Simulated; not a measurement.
**The energy per atom of Na3Sb (P6_3/mmc)**

Wanted: Na3Sb (P6_3/mmc) at rest, in the settings of the defect cells.

Program: an electronic-structure code. Level of theory: plane-wave PAW DFT, PBEsol; relaxation of a reference phase for chemical potentials; PAW set soft_1. Results are calculated unless marked as measured.

## 1. Starting point

It takes space group P6_3/mmc (No. 194, hexagonal). Conventional cell: a = 5.321 Å, b = 5.321 Å, c = 9.470 Å, α = 90.00°, β = 90.00°, γ = 120.00°. Na has 4 Sb at 3.15 to 3.46 Å and 7 Na at 3.17 to 3.46 Å nearest. Nearest to Na lie 3 Sb at 3.07 Å and 6 Na at 3.46 Å. Nearest to Sb lie 11 Na at 3.07 to 3.46 Å. Farther neighbours are not listed.

## 2. Reference phase

Cell and atoms are relaxed together, until forces and stress fall under their thresholds.

pbesol/input.yaml reads:

```yaml
crystal:
  lattice:
    - [5.3206814, 0.0, 0.0]
    - [-2.6603407, 4.6078453, 0.0]
    - [0.0, 0.0, 9.470085]
  atoms:
    - { symbol: Na, position: [0.33333333, 0.66666667, 0.917201] }
    - { symbol: Na, position: [0.66666667, 0.33333333, 0.417201] }
    - { symbol: Na, position: [0.0, 0.0, 0.25] }
    - { symbol: Na, position: [0.0, 0.0, 0.75] }
    - { symbol: Na, position: [0.33333333, 0.66666667, 0.582799] }
    - { symbol: Na, position: [0.66666667, 0.33333333, 0.082799] }
    - { symbol: Sb, position: [0.66666667, 0.33333333, 0.75] }
    - { symbol: Sb, position: [0.33333333, 0.66666667, 0.25] }
basis:
  ecutwfc: 420
  xc_grid: 2
hamiltonian:
  xc: pbesol
  pseudopotentials: { kind: paw, paw: { folder: soft_1 }, xc_functional: pbe }
kpoints:
  mp_grid: { grid: [6, 6, 3] }
scf:
  occupations: { method: fermi_dirac, width: 0.01 }
  max_iter: 150
output:
  forces: true
  stress: true
relax:
  f_tol: 0.01
  max_steps: 60
  cell: {}
checkpoint:
  write: "../pbesol.run"
  compress: false
  write_wavefunctions: false
  write_every: 100000
```

Command:

```sh
dft run input.yaml --threads 8 --pin off --max-ram 15073MiB --backend cpu --events-out ev --progress --plain --runs-dir out
```

Numbers of over 12 decimals in the logs are rounded to 6 here.

What it wrote:

```text
[... repeated set-up lines and file paths are left out, and long positions are rounded to six places ...]
Engine: dft, x86_64-unknown-linux-gnu
Pseudopotentials: kind: paw
Pseudopotential: Na, paw, valence charge 9, recommended cutoff 420 eV (normal), soft_1/Na.paw
Pseudopotential: Sb, paw, valence charge 15, recommended cutoff 420 eV (normal), soft_1/Sb.paw
Functional definition: PBEsol
  exchange = pbesol_x
  correlation = pbesol_c
Crystal: 8 atoms, lattice volume = 232.177 Å³
Basis set: ecut = 420 eV, 4513 PW (Γ), exchange–correlation on 72×72×128 points (8 copies of the dense FFT grid, shifted against one another)
Bands: 51, of which v1, the nominal top of the filled ones, is band 42 counted from 1 (41 counted from 0)
Symmetry: 24 space group operations
Space group: P63/mmc (ITA 194), of the structure as read, at distance tolerance 6.1e-5 Å
k-points: 14 of 108
Non-local potential: Na, projectors of the file, l = 0: 3, l = 1: 2, l = 2: 1
Non-local potential: Sb, projectors of the file, l = 0: 2, l = 1: 2, l = 2: 2, l = 3: 1
PAW form: soft (Blöchl's): semilocal exchange-correlation on the pseudo side does not see the compensation charge
PAW frozen core: Na, regenerated for the run's functional, and the local potential with it (the file was generated under x = pbe(κ = 0.804, μ = 0.219515), c = pbe(β = 0.066725))
PAW frozen core: Sb, regenerated for the run's functional, and the local potential with it (the file was generated under x = pbe(κ = 0.804, μ = 0.219515), c = pbe(β = 0.066725))
PAW one-centre angular grid: Na, 110 points (default); XC on 64 Gauss nodes
PAW one-centre angular grid: Sb, 590 points (default); XC on 64 Gauss nodes
Initial density: superposition of atomic densities (chi_scale 0.1, normalization cell, long waves kept (reshape's long-wave potential 0.00 eV rms))
Initial wavefunctions: pseudopotential atomic-orbital guess
Functional: x = pbesol(κ = 0.804, μ = 0.123457), c = pbesol(β = 0.046)
SCF iter   1: F=—  HF=-21676.483568 eV  |F-HF|=—  |Δ(HF+E_count)|=         —  Δρ=3.81e-2  dr2=3.76e0  ethr=3.10e-3  ⟨swp⟩=7.5  Hψ=3203  notcnv=0
preconditioner: auto → Resta (q_TF=auto, 2.303 Å⁻¹)  ε∞=3.5  [insulator: Δε(μ)=0.064 eV  Ē_g=6.142 eV  σ=0.010 eV  W_gap=0.92  n_scr=36 (ndim 8)  ℏωp=9.7 eV  f_vac=0.000  D(μ)=0.20/eV (n_scr^D=0)  ε∞_Penn≈3.5]
SCF iter   2: F=—  HF=-21675.100715 eV  |F-HF|=—  |Δ(HF+E_count)|=    1.38e0  Δρ=1.38e-2  dr2=5.31e-1  ethr=3.10e-3  ⟨swp⟩=3.0  Hψ=1500  notcnv=0  defer=39
SCF iter   3: F=—  HF=-21674.996204 eV  |F-HF|=—  |Δ(HF+E_count)|=   1.05e-1  Δρ=4.94e-3  dr2=9.46e-2  ethr=6.32e-4  ⟨swp⟩=3.9  Hψ=1309  notcnv=0  defer=39
SCF iter   4: F=—  HF=-21674.988775 eV  |F-HF|=—  |Δ(HF+E_count)|=   7.43e-3  Δρ=9.10e-4  dr2=4.19e-3  ethr=1.13e-4  ⟨swp⟩=2.3  Hψ=873  notcnv=0  defer=39
SCF iter   5: F=—  HF=-21674.989393 eV  |F-HF|=—  |Δ(HF+E_count)|=   6.18e-4  Δρ=2.85e-4  dr2=3.13e-4  ethr=4.99e-6  ⟨swp⟩=2.7  Hψ=891  notcnv=0  defer=39
SCF iter   6: F=—  HF=-21674.989577 eV  |F-HF|=—  |Δ(HF+E_count)|=   1.84e-4  Δρ=1.22e-4  dr2=2.43e-5  ethr=3.73e-7  ⟨swp⟩=3.0  Hψ=1290  notcnv=0  defer=39
SCF iter   7: F=—  HF=-21674.989689 eV  |F-HF|=—  |Δ(HF+E_count)|=   1.12e-4  Δρ=3.01e-5  dr2=2.30e-6  ethr=2.89e-8  ⟨swp⟩=2.0  Hψ=1302  notcnv=0  defer=39
SCF iter   8: F=-21674.989690 eV  HF=-21674.989690 eV  |F-HF|=1.04e-8  |Δ(HF+E_count)|=   1.65e-6  Δρ=4.93e-6  dr2=7.34e-8  ethr=1.19e-10  ⟨swp⟩=3.6  Hψ=3141  notcnv=0
SCF 1 converged in 8 iterations: F = -21674.989690 eV  dr2 = 7.34e-8
  greatest PAW one-centre occupation: 0.999 electrons in one spin orbital (limit 2), on the Na atom at site 3 (counted from 0), in its partial waves of l = 0
relax step   1: F+E_penalty+E_count = -21674.98969031 eV  Δ(F+E_penalty+E_count) = +0.000e0 eV  max|allowed force component| = 8.301e-3 eV/Å  Δτ_max = 0.0000 Å  P = -0.101 GPa  Ω = 232.177 Å³  (8 SCF iters, dr2 threshold 1.00e-7 eV, accepted)
[... the SCF cycles and remarks between the steps are left out from here to the last step ...]
relax step   2: F+E_penalty+E_count = -21674.99006367 eV  Δ(F+E_penalty+E_count) = -3.734e-4 eV  max|allowed force component| = 1.258e-3 eV/Å  Δτ_max = 0.0021 Å  P = -0.038 GPa  Ω = 231.472 Å³  energy of the carried Pulay correction = +2.183e-5 eV  (5 SCF iters, dr2 threshold 3.01e-8 eV, accepted)
Initial wavefunctions: pseudopotential atomic-orbital guess (no wavefunctions were taken with the density)
iter 1 solved again at ethr=3.17e-7 eV; its pass at ethr=3.10e-3 eV (dr2=2.67e-4 eV) is discarded
SCF iter   1: F=—  HF=-21674.989927 eV  |F-HF|=—  |Δ(HF+E_count)|=         —  Δρ=2.76e-6  dr2=7.93e-9  ethr=3.17e-7  ⟨swp⟩=3.9  Hψ=4659  notcnv=0
eigensolver tolerance schedule: the retry pair's looser diagonalisation over-reported the residual by 33600.45 of it (diagonalisation noise at an unbounded share of the residual, at the tolerance the schedule requests for it); [...]
SCF iter   2: F=—  HF=-21674.990039 eV  |F-HF|=—  |Δ(HF+E_count)|=   1.12e-4  Δρ=1.23e-6  dr2=2.26e-9  ethr=9.45e-12  ⟨swp⟩=3.9  Hψ=1922  notcnv=0
SCF iter   3: F=—  HF=-21674.990039 eV  |F-HF|=—  |Δ(HF+E_count)|=   1.64e-9  Δρ=6.96e-7  dr2=1.02e-9  ethr=2.69e-12  ⟨swp⟩=2.0  Hψ=1261  notcnv=0
SCF iter   4: F=-21674.990039 eV  HF=-21674.990039 eV  |F-HF|=5.82e-11  |Δ(HF+E_count)|=   1.08e-9  Δρ=1.63e-7  dr2=6.59e-11  ethr=1.00e-12  ⟨swp⟩=3.0  Hψ=2897  notcnv=0
SCF 3 converged in 4 iterations: F = -21674.990039 eV  dr2 = 6.59e-11
relax step   3: F+E_penalty+E_count = -21674.99003887 eV  Δ(F+E_penalty+E_count) = +2.479e-5 eV  max|allowed force component| = 1.261e-3 eV/Å  Δτ_max = 0.0000 Å  P = -0.038 GPa  Ω = 231.472 Å³  stress off target by 4.28e-2 GPa  SCF on the basis re-selected at this cell (its energy is not comparable with the rows above)  (4 SCF iters)
basis re-selected at this cell: Δ(F+E_penalty+E_count) = +2.479e-5 eV, ΔP = +0.000 GPa vs the last step (what re-selecting the basis moved, of the pressure what is left beyond the Pulay correction that the steps carried, after the strain that the cell walked [...]
SCF converged after 4 iterations
Free energy (F): -21674.990039 eV
Harris-Foulkes:  -21674.990039 eV  (|F-HF|=5.82e-11)
Internal energy: -21674.990039 eV  (E = F + TS)
E sigma→0 (E₀):  -21674.990039 eV
Fermi energy:    3.920938 eV
--- Per-component energies (eV) ---
  E_band       = -1752.758698
  E_kinetic    = 1008.500338
  E_local      = -12711.435181  (includes V_loc(G=0)·N_el)
  E_nonlocal   = 2458.401329
  E_hartree    = 4632.799564
  E_xc         = -413.184874
  E_vxc        = -462.343238  (∫ρ·V_xc dr)
  E_paw        = -10642.487479  (= ΣΔE_a)
  E_vpaw       = -1311.481019  (= ΣTr[D̂ρ^β])
  E_aug_tail   = 0.000299  (compensation charges beyond the density's cutoff)
  E_ewald      = -6008.575907
  E_core_change = 0.991873  (= ΣΔE_core)
  E_smearing   = -0.000000  (= −TS)
  E_closure    = -0.000000  (closes the sum)
  Σ components = -21674.990039   (vs F -21674.990039, Δ=0.00e0)
--- Forces (eV/Å), atoms counted from 1 ---
  atom   1  Na    -0.00000000    -0.00000000     0.00126148
  atom   2  Na    -0.00000000     0.00000000     0.00126148
  atom   3  Na     0.00000000    -0.00000000     0.00000000
  atom   4  Na     0.00000000     0.00000000     0.00000000
  atom   5  Na    -0.00000000    -0.00000000    -0.00126148
  atom   6  Na    -0.00000000     0.00000000    -0.00126148
  atom   7  Sb     0.00000000     0.00000000     0.00000000
  atom   8  Sb    -0.00000000    -0.00000000     0.00000000
  max |Σ_I F_I| component: 7.81e-18 eV/Å
--- Stress (GPa, compression-positive) ---
       -0.036055       0.000000       0.000000
        0.000000      -0.036055       0.000000
        0.000000       0.000000      -0.042845
  P = ⅓ Tr σ = -0.0383 GPa (-0.383 kbar)
--- Relaxed structure (2 steps of the walk, 2 accepted, 1 SCFs on fresh bases) ---
  F+E_penalty+E_count = -21674.99003887 eV   max|allowed force component| = 1.261e-3 eV/Å   (the final SCF, on the basis selected at the relaxed cell)
  cell:  # Å, volume = 231.4716 Å³
    - [5.315860, 0.0, 0.0]
    - [-2.657930, 4.603670, 0.0]
    - [0.0, 0.0, 9.458450]
  atoms:
    - { symbol: Na, position: [0.333333, 0.666667, 0.917427] }
    - { symbol: Na, position: [0.666667, 0.333333, 0.417427] }
    - { symbol: Na, position: [0, 0, 0.25] }
    - { symbol: Na, position: [0, 0, 0.75] }
    - { symbol: Na, position: [0.333333, 0.666667, 0.582573] }
    - { symbol: Na, position: [0.666667, 0.333333, 0.082573] }
    - { symbol: Sb, position: [0.666667, 0.333333, 0.75] }
    - { symbol: Sb, position: [0.333333, 0.666667, 0.25] }
```

Run time: 5.1 s. Hardware: 8 threads of AMD EPYC 7B13 (Zen 3), shared host; peak memory 0.86 GiB; 34 s of CPU time.

Relaxation path:

```
step  energy less that of the first step (eV)  largest force component (eV/Å)  pressure (GPa)  volume (Å³)
   1                                   0.0000                          0.0083           -0.10       232.18
   2                                  -0.0004                          0.0013           -0.04       231.47
  3*                                  -0.0003                          0.0013           -0.04       231.47
```

Relaxation steps marked * repeat the geometry before them on a plane-wave basis chosen anew for their cell, so energy and pressure can jump there.

Forces are held to the 24 operations that the run works with; a distortion that breaks them can't arise in this run.

```
conventional cell, symmetrised  before  after  change
                         a (Å)   5.321  5.316  -0.1 %
                         b (Å)   5.321  5.316  -0.1 %
                         c (Å)   9.470  9.458  -0.1 %
              volume (Å³/atom)   29.02  28.93  -0.3 %
```

Final coordinates:

```
Na Sb
1.0
     5.31586    0.00000    0.00000
    -2.65793    4.60367    0.00000
     0.00000    0.00000    9.45845
Na Sb
6 2
Direct
  0.33333 0.66667 0.91743
  0.66667 0.33333 0.41743
  0.00000 0.00000 0.25000
  0.00000 0.00000 0.75000
  0.33333 0.66667 0.58257
  0.66667 0.33333 0.08257
  0.66667 0.33333 0.75000
  0.33333 0.66667 0.25000
```

Numbers from this step:

- energy per atom on the program's zero: -2709.3738 eV

## 3. Results

| Item | Value |
| --- | --- |
| formation energy from Na (bcc) and Sb (A7 rhombohedral) | -0.431 eV/atom |
| volume per atom, start and end | 29.02 and 28.93 Å³ |
| cell vectors at the end, lengths | 5.316, 5.316, 9.458 Å |

In words: The cell shrank by 0.3 % in volume. The energy per atom is on the program's own zero and has a meaning only in differences between runs alike.

[Logs are printed without paths, hosts, clocks, repeated set-up lines and the standing remarks that a program may print on its own settings, such as how far it seeks lower states.]

[Elemental Th, Pa, Ac and Ra were run at their measured lattice, without relaxation.]

[Hosts, paths, dates, database ids (printed as entryN), source tags and the programs' standing remarks are cut or masked in the printed files.]
